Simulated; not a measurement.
**Cu_Al in AlN (P6_3mc), charge 0**

How does the lattice of AlN (P6_3mc) respond to Cu_Al at charge 0, and which states lie at the filling edge? The model is a cell of 72 host atoms with 1 Al taken out and 1 Cu put in.

Program: an electronic-structure code. Level of theory: plane-wave PAW DFT, r2SCAN; relaxation and single points of a defect supercell. Results are calculated unless marked as measured.

**1. The structure**

The cell holds 72 atoms: 35 Al, 36 N and 1 Cu. Cell: a = 9.320 Å, b = 9.320 Å, c = 9.956 Å, α = 90.0°, β = 90.0°, γ = 120.0°. It derives from AlN (space group P6_3mc). Nearest the centre at fractional (0.444, 0.556, 0.500): Cu34 at 0.00 Å, N11 at 1.89 Å, N43 at 1.89 Å, N35 at 1.89 Å, N40 at 1.90 Å, Al9 at 3.07 Å, Al13 at 3.07 Å, Al41 at 3.07 Å.

Structure file:

```xyz
72
Lattice="9.3196 0.0000 0.0000 -4.6598 8.0710 0.0000 0.0000 0.0000 9.9565" Properties=species:S:1:pos:R:3 pbc="T T T"
Al    1.5533    0.8968    2.4852
Al    0.0000    1.7936    4.9743
N     1.5533    0.8968    4.3848
N     0.0000    1.7936    1.8957
Al    1.5533    0.8968    7.4634
Al    0.0000    1.7936    9.9525
N     1.5533    0.8968    9.3631
N     0.0000    1.7936    6.8739
Al    0.0000    3.5871    2.4852
Al   -1.5533    4.4839    4.9743
N     0.0000    3.5871    4.3848
N    -1.5533    4.4839    1.8957
Al    0.0000    3.5871    7.4634
Al   -1.5533    4.4839    9.9525
N     0.0000    3.5871    9.3631
N    -1.5533    4.4839    6.8739
Al   -1.5533    6.2774    2.4852
Al   -3.1065    7.1742    4.9743
N    -1.5533    6.2774    4.3848
N    -3.1065    7.1742    1.8957
Al   -1.5533    6.2774    7.4634
Al   -3.1065    7.1742    9.9525
N    -1.5533    6.2774    9.3631
N    -3.1065    7.1742    6.8739
Al    4.6598    0.8968    2.4852
Al    3.1065    1.7936    4.9743
N     4.6598    0.8968    4.3848
N     3.1065    1.7936    1.8957
Al    4.6598    0.8968    7.4634
Al    3.1065    1.7936    9.9525
N     4.6598    0.8968    9.3631
N     3.1065    1.7936    6.8739
Al    3.1065    3.5871    2.4852
Cu    1.5533    4.4839    4.9743
N     3.1065    3.5871    4.3848
N     1.5533    4.4839    1.8957
Al    3.1065    3.5871    7.4634
Al    1.5533    4.4839    9.9525
N     3.1065    3.5871    9.3631
N     1.5533    4.4839    6.8739
Al    1.5533    6.2774    2.4852
Al    0.0000    7.1742    4.9743
N     1.5533    6.2774    4.3848
N     0.0000    7.1742    1.8957
Al    1.5533    6.2774    7.4634
Al    0.0000    7.1742    9.9525
N     1.5533    6.2774    9.3631
N     0.0000    7.1742    6.8739
Al    7.7663    0.8968    2.4852
Al    6.2130    1.7936    4.9743
N     7.7663    0.8968    4.3848
N     6.2130    1.7936    1.8957
Al    7.7663    0.8968    7.4634
Al    6.2130    1.7936    9.9525
N     7.7663    0.8968    9.3631
N     6.2130    1.7936    6.8739
Al    6.2130    3.5871    2.4852
Al    4.6598    4.4839    4.9743
N     6.2130    3.5871    4.3848
N     4.6598    4.4839    1.8957
Al    6.2130    3.5871    7.4634
Al    4.6598    4.4839    9.9525
N     6.2130    3.5871    9.3631
N     4.6598    4.4839    6.8739
Al    4.6598    6.2774    2.4852
Al    3.1065    7.1742    4.9743
N     4.6598    6.2774    4.3848
N     3.1065    7.1742    1.8957
Al    4.6598    6.2774    7.4634
Al    3.1065    7.1742    9.9525
N     4.6598    6.2774    9.3631
N     3.1065    7.1742    6.8739
```

Screening for the image-charge correction: ε∞ = (4.49, 4.49, 4.72), ε0 = (8.15, 8.15, 9.65), computed on the host (DFPT, PBEsol, on the r2SCAN cell), and a cell off the functional's own equilibrium shifts the ionic part.

The cell's shortest repeat is 9.3 Å.

Spin is on, and the cell's moment is fixed at 2 μB.

**2. Relaxation, r2SCAN**

Each atom starts 0.05 Å or so off its site in a random direction: a symmetric start keeps its symmetry, and would miss off-centre moves and Jahn–Teller distortions. Forces are taken at one point at (¼, ¼, ¼). The moment is locked at 2 μB to get this spin state; other moments, where tried, are runs of their own.

q0_M2.relax/input.yaml reads:

```yaml
crystal:
  lattice:
    - [9.31956554, 9.0e-08, 0.0]
    - [-4.65978284, 8.07098046, 0.0]
    - [0.0, 0.0, 9.95647772]
  atoms:
    - { symbol: Al, position: [0.22222222, 0.11111111, 0.24960167] }
    - { symbol: Al, position: [0.11111111, 0.22222222, 0.49960167] }
    - { symbol: "N", position: [0.22222222, 0.11111111, 0.44039833] }
    - { symbol: "N", position: [0.11111111, 0.22222222, 0.19039833] }
    - { symbol: Al, position: [0.22222222, 0.11111111, 0.74960167] }
    - { symbol: Al, position: [0.11111111, 0.22222222, 0.99960167] }
    - { symbol: "N", position: [0.22222222, 0.11111111, 0.94039833] }
    - { symbol: "N", position: [0.11111111, 0.22222222, 0.69039833] }
    - { symbol: Al, position: [0.22222222, 0.44444444, 0.24960167] }
    - { symbol: Al, position: [0.11111111, 0.55555556, 0.49960167] }
    - { symbol: "N", position: [0.22222222, 0.44444444, 0.44039833] }
    - { symbol: "N", position: [0.11111111, 0.55555556, 0.19039833] }
    - { symbol: Al, position: [0.22222222, 0.44444444, 0.74960167] }
    - { symbol: Al, position: [0.11111111, 0.55555556, 0.99960167] }
    - { symbol: "N", position: [0.22222222, 0.44444444, 0.94039833] }
    - { symbol: "N", position: [0.11111111, 0.55555556, 0.69039833] }
    - { symbol: Al, position: [0.22222222, 0.77777778, 0.24960167] }
    - { symbol: Al, position: [0.11111111, 0.88888889, 0.49960167] }
    - { symbol: "N", position: [0.22222222, 0.77777778, 0.44039833] }
    - { symbol: "N", position: [0.11111111, 0.88888889, 0.19039833] }
    - { symbol: Al, position: [0.22222222, 0.77777778, 0.74960167] }
    - { symbol: Al, position: [0.11111111, 0.88888889, 0.99960167] }
    - { symbol: "N", position: [0.22222222, 0.77777778, 0.94039833] }
    - { symbol: "N", position: [0.11111111, 0.88888889, 0.69039833] }
    - { symbol: Al, position: [0.55555556, 0.11111111, 0.24960167] }
    - { symbol: Al, position: [0.44444444, 0.22222222, 0.49960167] }
    - { symbol: "N", position: [0.55555556, 0.11111111, 0.44039833] }
    - { symbol: "N", position: [0.44444444, 0.22222222, 0.19039833] }
    - { symbol: Al, position: [0.55555556, 0.11111111, 0.74960167] }
    - { symbol: Al, position: [0.44444444, 0.22222222, 0.99960167] }
    - { symbol: "N", position: [0.55555556, 0.11111111, 0.94039833] }
    - { symbol: "N", position: [0.44444444, 0.22222222, 0.69039833] }
    - { symbol: Al, position: [0.55555556, 0.44444444, 0.24960167] }
    - { symbol: Cu, position: [0.44444444, 0.55555556, 0.49960167], spin: 2.0 }
    - { symbol: "N", position: [0.55555556, 0.44444444, 0.44039833] }
    - { symbol: "N", position: [0.44444444, 0.55555556, 0.19039833] }
    - { symbol: Al, position: [0.55555556, 0.44444444, 0.74960167] }
    - { symbol: Al, position: [0.44444444, 0.55555556, 0.99960167] }
    - { symbol: "N", position: [0.55555556, 0.44444444, 0.94039833] }
    - { symbol: "N", position: [0.44444444, 0.55555556, 0.69039833] }
    - { symbol: Al, position: [0.55555556, 0.77777778, 0.24960167] }
    - { symbol: Al, position: [0.44444444, 0.88888889, 0.49960167] }
    - { symbol: "N", position: [0.55555556, 0.77777778, 0.44039833] }
    - { symbol: "N", position: [0.44444444, 0.88888889, 0.19039833] }
    - { symbol: Al, position: [0.55555556, 0.77777778, 0.74960167] }
    - { symbol: Al, position: [0.44444444, 0.88888889, 0.99960167] }
    - { symbol: "N", position: [0.55555556, 0.77777778, 0.94039833] }
    - { symbol: "N", position: [0.44444444, 0.88888889, 0.69039833] }
    - { symbol: Al, position: [0.88888889, 0.11111111, 0.24960167] }
    - { symbol: Al, position: [0.77777778, 0.22222222, 0.49960167] }
    - { symbol: "N", position: [0.88888889, 0.11111111, 0.44039833] }
    - { symbol: "N", position: [0.77777778, 0.22222222, 0.19039833] }
    - { symbol: Al, position: [0.88888889, 0.11111111, 0.74960167] }
    - { symbol: Al, position: [0.77777778, 0.22222222, 0.99960167] }
    - { symbol: "N", position: [0.88888889, 0.11111111, 0.94039833] }
    - { symbol: "N", position: [0.77777778, 0.22222222, 0.69039833] }
    - { symbol: Al, position: [0.88888889, 0.44444444, 0.24960167] }
    - { symbol: Al, position: [0.77777778, 0.55555556, 0.49960167] }
    - { symbol: "N", position: [0.88888889, 0.44444444, 0.44039833] }
    - { symbol: "N", position: [0.77777778, 0.55555556, 0.19039833] }
    - { symbol: Al, position: [0.88888889, 0.44444444, 0.74960167] }
    - { symbol: Al, position: [0.77777778, 0.55555556, 0.99960167] }
    - { symbol: "N", position: [0.88888889, 0.44444444, 0.94039833] }
    - { symbol: "N", position: [0.77777778, 0.55555556, 0.69039833] }
    - { symbol: Al, position: [0.88888889, 0.77777778, 0.24960167] }
    - { symbol: Al, position: [0.77777778, 0.88888889, 0.49960167] }
    - { symbol: "N", position: [0.88888889, 0.77777778, 0.44039833] }
    - { symbol: "N", position: [0.77777778, 0.88888889, 0.19039833] }
    - { symbol: Al, position: [0.88888889, 0.77777778, 0.74960167] }
    - { symbol: Al, position: [0.77777778, 0.88888889, 0.99960167] }
    - { symbol: "N", position: [0.88888889, 0.77777778, 0.94039833] }
    - { symbol: "N", position: [0.77777778, 0.88888889, 0.69039833] }
  host:
    repeats: [3, 3, 2]
    atoms:
      - { symbol: Al, position: [0.66666667, 0.33333333, 0.49920333] }
      - { symbol: Al, position: [0.33333333, 0.66666667, 0.99920333] }
      - { symbol: "N", position: [0.66666667, 0.33333333, 0.88079667] }
      - { symbol: "N", position: [0.33333333, 0.66666667, 0.38079667] }
basis:
  ecutwfc: 500
  xc_grid: 2
hamiltonian:
  xc: r2scan
  pseudopotentials: { kind: paw, paw: { folder: soft_1 } }
kpoints:
  mp_grid: { grid: [1, 1, 1], shift: [0.25, 0.25, 0.25] }
magnetization:
  spin_polarized: true
  initial_magnetization: 2
  spin_locking: { lock_magnetization: hard }
scf:
  occupations: { method: fixed }
  max_iter: 60
output:
  forces: true
  charged_corrections:
    epsilon: [4.49, 4.49, 4.72]
    static_epsilon: [8.15, 8.15, 9.65]
    defect_position: [0.444444, 0.555556, 0.499602]
relax:
  f_tol: 0.02
  max_steps: 80
  random_displacement: { amplitude: 0.05, seed: 9281 }
checkpoint:
  write: "../q0_M2.relax.run"
  compress: false
  write_wavefunctions: true
  write_every: 100000
```

On the command line:

```
dft run input.yaml --threads 4 --pin off --max-ram 15073MiB --backend cpu --events-out ev --progress --plain --runs-dir out
```

Numbers of over 12 decimals in the logs are rounded to 6 here.

The log of the run:

```text
[... repeated set-up lines and file paths are left out, and long positions are rounded to six places ...]
Warning: This run holds its total moment fixed (magnetization.spin_locking.lock_magnetization: hard) and mixes its density by anderson or broyden (scf.mixing.algorithm, typed or taken by auto). [...]
Engine: dft, x86_64-unknown-linux-gnu
Pseudopotentials: kind: paw
Pseudopotential: Al, paw, valence charge 3, recommended cutoff 500 eV (meta_gga), soft_1/Al.paw
Pseudopotential: N, paw, valence charge 5, recommended cutoff 500 eV (meta_gga), soft_1/N.paw
Pseudopotential: Cu, paw, valence charge 19, recommended cutoff 500 eV (meta_gga), soft_1/Cu.paw
Functional definition: r2SCAN
  parameter k0 = 0.174
  parameter k1 = 0.065
  parameter a1 = 4.9479
  exchange = r2scan_x(k0 = k0, k1 = k1, a1 = a1)
  correlation = r2scan_c
Crystal: 72 atoms, lattice volume = 748.907 Å³
Basis set: ecut = 500 eV, 18913 PW (Γ), exchange–correlation on 144×144×150 points (8 copies of the dense FFT grid, shifted against one another)
Bands: 225, of which v1, the nominal top of the filled ones, is band 152 counted from 1 (151 counted from 0)
Symmetry: 1 space group operations
k-points: 1
Non-local potential: Al, projectors of the file, l = 0: 2, l = 1: 2, l = 2: 1
Non-local potential: N, projectors of the file, l = 0: 2, l = 1: 2, l = 2: 1
Non-local potential: Cu, projectors of the file, l = 0: 3, l = 1: 2, l = 2: 3, l = 3: 1
PAW form: soft (Blöchl's): semilocal exchange-correlation on the pseudo side does not see the compensation charge
PAW frozen core: Al, regenerated for the run's functional (the file was generated under x = pbe(κ = 0.804, μ = 0.219515), c = pbe(β = 0.066725))
PAW frozen core: N, regenerated for the run's functional (the file was generated under x = pbe(κ = 0.804, μ = 0.219515), c = pbe(β = 0.066725))
PAW frozen core: Cu, regenerated for the run's functional (the file was generated under x = pbe(κ = 0.804, μ = 0.219515), c = pbe(β = 0.066725))
PAW one-centre angular grid: Al, 302 points (default); XC on 160 Gauss nodes
PAW one-centre angular grid: N, 302 points (default); XC on 160 Gauss nodes
PAW one-centre angular grid: Cu, 590 points (default); XC on 160 Gauss nodes
Initial density: superposition of atomic densities (chi_scale 0.1, normalization cell, long waves kept (reshape's long-wave potential 0.27 eV rms))
Starting moments: Σ|m| = 2 μB on 1 of 72 sites
Initial wavefunctions: pseudopotential atomic-orbital guess
Functional: x = r2scan, c = r2scan; τ floored in thin density (d = 2e-4 eV/Å³)
SCF iter   1: F=—  HF=-39542.883698 eV  |F-HF|=—  |Δ(HF+E_count)|=         —  Δρ=7.00e-2 (↑6.89e-2 ↓7.00e-2)  dr2=1.63e2  dr2_τ=4.79e0  dr2_m=2.74e0  M=2.000 μB ∫|m|=2.014 μB  β_m=1.20  ethr=3.10e-3  ⟨swp⟩=5.0  Hψ=1424  notcnv=0  defer=134
preconditioner: auto → Resta (q_TF=auto, 2.348 Å⁻¹)  ε∞=3.4  [insulator: Δε(μ)=0.178 eV  Ē_g=15.026 eV  n_scr=162 (ndim 8)  ℏωp=23.3 eV  f_vac=0.000  ε∞_Penn≈3.4]
spin=Collinear: Resta preconditioning applied to the charge; magnetization (m = ρ↑ − ρ↓) channel mixes plain (no charge-response kernel on spin).
SCF iter   2: F=—  HF=-39509.836780 eV  |F-HF|=—  |Δ(HF+E_count)|=    3.30e1  Δρ=3.51e-2 (↑3.51e-2 ↓3.47e-2)  dr2=4.48e1  dr2_τ=3.64e-1  dr2_m=4.57e-2  M=2.000 μB ∫|m|=2.138 μB  β_m=1.20  ethr=3.10e-3  ⟨swp⟩=3.0  Hψ=783  notcnv=0  defer=141  κ⁻¹=1.0e0(r=1)
SCF iter   3: F=—  HF=-39507.385353 eV  |F-HF|=—  |Δ(HF+E_count)|=    2.45e0  Δρ=1.80e-2 (↑1.80e-2 ↓1.77e-2)  dr2=6.26e0  dr2_τ=6.08e-2  dr2_m=2.99e-2  M=2.000 μB ∫|m|=2.237 μB  β_m=1.20  ethr=3.10e-3  ⟨swp⟩=3.0  Hψ=870  notcnv=0  defer=140  κ⁻¹=8.4e-2(r=2)
SCF iter   4: F=—  HF=-39508.218329 eV  |F-HF|=—  |Δ(HF+E_count)|=   8.33e-1  Δρ=1.22e-2 (↑1.22e-2 ↓1.21e-2)  dr2=2.21e0  dr2_τ=3.25e-2  dr2_m=1.24e-3  M=2.000 μB ∫|m|=2.198 μB  β_m=1.20  ethr=2.06e-3  ⟨swp⟩=2.5  Hψ=550  notcnv=0  defer=141  κ⁻¹=7.0e-3(r=3)
SCF iter   5: F=—  HF=-39508.564075 eV  |F-HF|=—  |Δ(HF+E_count)|=   3.46e-1  Δρ=3.72e-3 (↑1.88e-3 ↓3.72e-3)  dr2=1.25e-1  dr2_τ=1.67e-3  dr2_m=1.47e-2  M=2.000 μB ∫|m|=2.153 μB  β_m=1.20  ethr=7.28e-4  ⟨swp⟩=2.0  Hψ=474  notcnv=0  defer=140  κ⁻¹=1.4e-3(r=4)
SCF iter   6: F=—  HF=-39508.576192 eV  |F-HF|=—  |Δ(HF+E_count)|=   1.21e-2  Δρ=1.34e-3 (↑1.34e-3 ↓1.12e-3)  dr2=2.45e-2  dr2_τ=4.49e-4  dr2_m=8.07e-4  M=2.000 μB ∫|m|=2.143 μB  β_m=1.20  ethr=4.11e-5  ⟨swp⟩=2.0  Hψ=697  notcnv=0  defer=142  κ⁻¹=3.9e-4(r=5)
SCF iter   7: F=—  HF=-39508.580093 eV  |F-HF|=—  |Δ(HF+E_count)|=   3.90e-3  Δρ=9.82e-4 (↑7.49e-4 ↓9.82e-4)  dr2=1.09e-2  dr2_τ=1.69e-4  dr2_m=4.89e-4  M=2.000 μB ∫|m|=2.151 μB  β_m=1.20  ethr=8.06e-6  ⟨swp⟩=2.0  Hψ=699  notcnv=0  defer=142  κ⁻¹=6.2e-5(r=6)
SCF iter   8: F=—  HF=-39508.580353 eV  |F-HF|=—  |Δ(HF+E_count)|=   2.60e-4  Δρ=3.61e-4 (↑3.03e-4 ↓3.61e-4)  dr2=1.70e-3  dr2_τ=2.39e-5  dr2_m=3.25e-5  M=2.000 μB ∫|m|=2.156 μB  β_m=1.20  ethr=3.59e-6  ⟨swp⟩=2.0  Hψ=623  notcnv=0  defer=142  κ⁻¹=4.7e-6(r=7)
SCF iter   9: F=—  HF=-39508.581161 eV  |F-HF|=—  |Δ(HF+E_count)|=   8.08e-4  Δρ=3.48e-4 (↑1.61e-4 ↓3.48e-4)  dr2=1.19e-3  dr2_τ=4.43e-6  dr2_m=8.69e-5  M=2.000 μB ∫|m|=2.153 μB  β_m=1.20  ethr=5.60e-7  ⟨swp⟩=2.0  Hψ=623  notcnv=0  defer=142  κ⁻¹=1.1e-6(r=8)
[...]
relax step   5: F+E_penalty+E_count = -39510.98725675 eV  Δ(F+E_penalty+E_count) = -2.764e-2 eV  max|allowed force component| = 2.648e-1 eV/Å  Δτ_max = 0.0856 Å  (8 SCF iters, dr2 threshold 4.94e-5 eV, accepted)
relax step   6: F+E_penalty+E_count = -39510.98827305 eV  Δ(F+E_penalty+E_count) = -1.016e-3 eV  max|allowed force component| = 2.481e-1 eV/Å  Δτ_max = 0.0600 Å  (9 SCF iters, dr2 threshold 1.33e-5 eV, accepted)
relax step   7: F+E_penalty+E_count = -39510.99759650 eV  Δ(F+E_penalty+E_count) = -9.323e-3 eV  max|allowed force component| = 6.810e-3 eV/Å  Δτ_max = 0.0289 Å  (6 SCF iters, dr2 threshold 1.65e-5 eV, accepted)
[...]
relax step   8: F+E_penalty+E_count = -39510.99759992 eV  Δ(F+E_penalty+E_count) = -3.419e-6 eV  max|allowed force component| = 8.437e-3 eV/Å  Δτ_max = 0.0000 Å  (5 SCF iters, accepted)
NSCF: frozen V_eff on 1 k-points
the band table was solved once a step of the walk had ended and its energy, with any forces and stress, was formed, with the checks that follow a solve (2382 applications of the Hamiltonian). They found nothing against the state; [...]
iter 1 solved again at ethr=1.79e-11 eV; its pass at ethr=3.10e-3 eV (dr2=5.43e-8 eV) is discarded
SCF iter   1: F=—  HF=-39510.997600 eV  |F-HF|=—  |Δ(HF+E_count)|=         —  Δρ=1.87e-6 (↑1.87e-6 ↓1.69e-6)  dr2=5.44e-8  dr2_τ=3.91e-10  dr2_m=1.04e-9  M=2.000 μB ∫|m|=2.176 μB  β_m=1.20  ethr=1.79e-11  ⟨swp⟩=1.0  Hψ=1250  notcnv=0
SCF iter   2: F=-39510.997600 eV  HF=-39510.997600 eV  |F-HF|=1.99e-8  |Δ(HF+E_count)|=   2.09e-8  Δρ=1.43e-6 (↑1.25e-6 ↓1.43e-6)  dr2=3.11e-8  dr2_τ=2.00e-10  dr2_m=2.32e-10  M=2.000 μB ∫|m|=2.176 μB  ethr=1.79e-11  ⟨swp⟩=3.0  Hψ=764  notcnv=0
SCF 9 converged in 2 iterations: F = -39510.997600 eV  dr2 = 3.11e-8
NSCF: frozen V_eff on 1 k-points
the band table was solved once a step of the walk had ended and its energy, with any forces and stress, was formed, with the checks that follow a solve (1619 applications of the Hamiltonian). They found nothing against the state; [...]
SCF converged after 2 iterations
Stability not checked: this state was not tested for a lower state beside it, because the mixer in use, unlike msr1, does not test its closes by its own steps (another_mixer; see scf.mixing.algorithm and scf.lower_state_search)
Magnetization: 2.0000 μB (153.0000 up, 151.0000 down)
Absolute magnetization: 2.1803 μB (∫|ρ↑−ρ↓|, with the PAW one-centre terms)
Spin contamination: 0.0071 ħ² per cell (⟨S²⟩ above its minimum at these occupations)
Per-site moments (μB) at R_I (Å): [(1.5833846933773913e-6, 0.777271), (0.000158078, 0.761725), (0.00089283, 0.776058), [... 69 left out ...]
Free energy (F): -39510.997600 eV
Harris-Foulkes:  -39510.997600 eV  (|F-HF|=1.99e-8)
Internal energy: -39510.997600 eV  (E = F + TS)
E sigma→0 (E₀):  -39510.997600 eV
Fermi energy:    7.452046 (↑ 7.146090, ↓ 7.452046) eV
--- Per-component energies (eV) ---
  E_band       = -135.764514
  E_kinetic    = 5906.032973
  E_local      = -15166.904071  (includes V_loc(G=0)·N_el)
  E_nonlocal   = 2448.547733
  E_hartree    = 6195.616526
  E_xc         = -3492.258113
  E_vxc        = -4300.853050  (∫ρ·V_xc dr)
  E_paw        = -23123.546311  (= ΣΔE_a)
  E_vpaw       = -1644.468631  (= ΣTr[D̂ρ^β])
  E_aug_tail   = 0.000866  (compensation charges beyond the density's cutoff)
  E_vtau       = 230.651903  (kinetic-family band-sum trace: ∫τ·v_τ [+ j·A + Jᵃ·Aᵃ] dr)
  E_ewald      = -12275.017980
  E_core_change = -3.469223  (= ΣΔE_core)
  E_smearing   = -0.000000  (= −TS)
  E_closure    = -0.000000  (closes the sum)
  Σ components = -39510.997600   (vs F -39510.997600, Δ=0.00e0)
--- Forces (eV/Å), atoms counted from 1 ---
  atom   1  Al    -0.00303556     0.00075206     0.00047780
  atom   2  Al     0.00136987    -0.00229330    -0.00026133
  [... 6 atoms left out ...]
  atom   9  Al     0.00426782    -0.00191784    -0.00673326
  [... 1 atom left out ...]
  atom  11  N      0.00593215     0.00452864     0.00672689
  [... 1 atom left out ...]
  atom  13  Al     0.00155007     0.00134676     0.00123951
  [... 20 atoms left out ...]
  atom  34  Cu    -0.00848871    -0.00336595    -0.00211719
  atom  35  N     -0.00091335    -0.00030317    -0.00012471
  [... 1 atom left out ...]
  atom  37  Al    -0.00069514    -0.00234069    -0.00015097
  [... 2 atoms left out ...]
  atom  40  N     -0.00091589    -0.00463250    -0.00153169
  atom  41  Al     0.00382915    -0.00056469     0.00630932
  [... 1 atom left out ...]
  atom  43  N      0.00385245     0.00600303    -0.00609910
  [... 1 atom left out ...]
  atom  45  Al    -0.00163893     0.00036374    -0.00017018
  [... 27 atoms left out ...]
  max |Σ_I F_I| component: 8.68e-3 eV/Å
--- Band table (eV) ---
  k-point 0 ↑: bands = ["-109.9128", "-65.9672", "-65.6203", "-65.4845", [... 217 left out ...] "17.8849", "17.9089", "17.9407", "18.0071"]
  k-point 0 ↓: bands = ["-108.5406", "-64.4618", "-64.3139", "-64.3102", [... 217 left out ...] "17.9412", "17.9603", "17.9732", "18.0859"]
--- Relaxed structure (8 steps of the walk, 8 accepted, 0 SCFs on fresh bases) ---
  F+E_penalty+E_count = -39510.99759992 eV   max|allowed force component| = 8.437e-3 eV/Å
  atoms:
    - { symbol: Al, position: [0.222745, 0.111191, 0.249948] }
    - { symbol: Al, position: [0.109690, 0.219837, 0.500716] }
    [... 6 atoms left out ...]
    - { symbol: Al, position: [0.221849, 0.443302, 0.250022] }
    [... 1 atom left out ...]
    - { symbol: N, position: [0.210174, 0.435566, 0.439324] }
    [... 1 atom left out ...]
    - { symbol: Al, position: [0.220696, 0.443321, 0.749092] }
    [... 20 atoms left out ...]
    - { symbol: Cu, position: [0.441090, 0.560000, 0.495814] }
    - { symbol: N, position: [0.558873, 0.442207, 0.439081] }
    [... 1 atom left out ...]
    - { symbol: Al, position: [0.556844, 0.444400, 0.749363] }
    [... 2 atoms left out ...]
    - { symbol: N, position: [0.445026, 0.556348, 0.696070] }
    - { symbol: Al, position: [0.557753, 0.779176, 0.250010] }
    [... 1 atom left out ...]
    - { symbol: N, position: [0.565435, 0.790752, 0.439516] }
    [... 1 atom left out ...]
    - { symbol: Al, position: [0.557901, 0.780539, 0.749193] }
    [... 27 atoms left out ...]
```

Run time: 3.7 min. Hardware: 4 threads of Intel Xeon Platinum 8375C at 2.90GHz (Ice Lake), shared host; peak memory 2.8 GiB.

(Part 1 of 2 ends here.)

[Logs are printed without paths, hosts, clocks, repeated set-up lines and the standing remarks that a program may print on its own settings, such as how far it seeks lower states.]

[Hosts, paths, dates, database ids (printed as entryN), source tags and the programs' standing remarks are cut or masked in the printed files.]

[A defect's name tells the site on which it was built; relaxed atoms can leave that site.]

[For some hosts the program warned that the k-mesh of the response run may be too coarse for force constants and the static dielectric constant; such warnings are not shown here.]
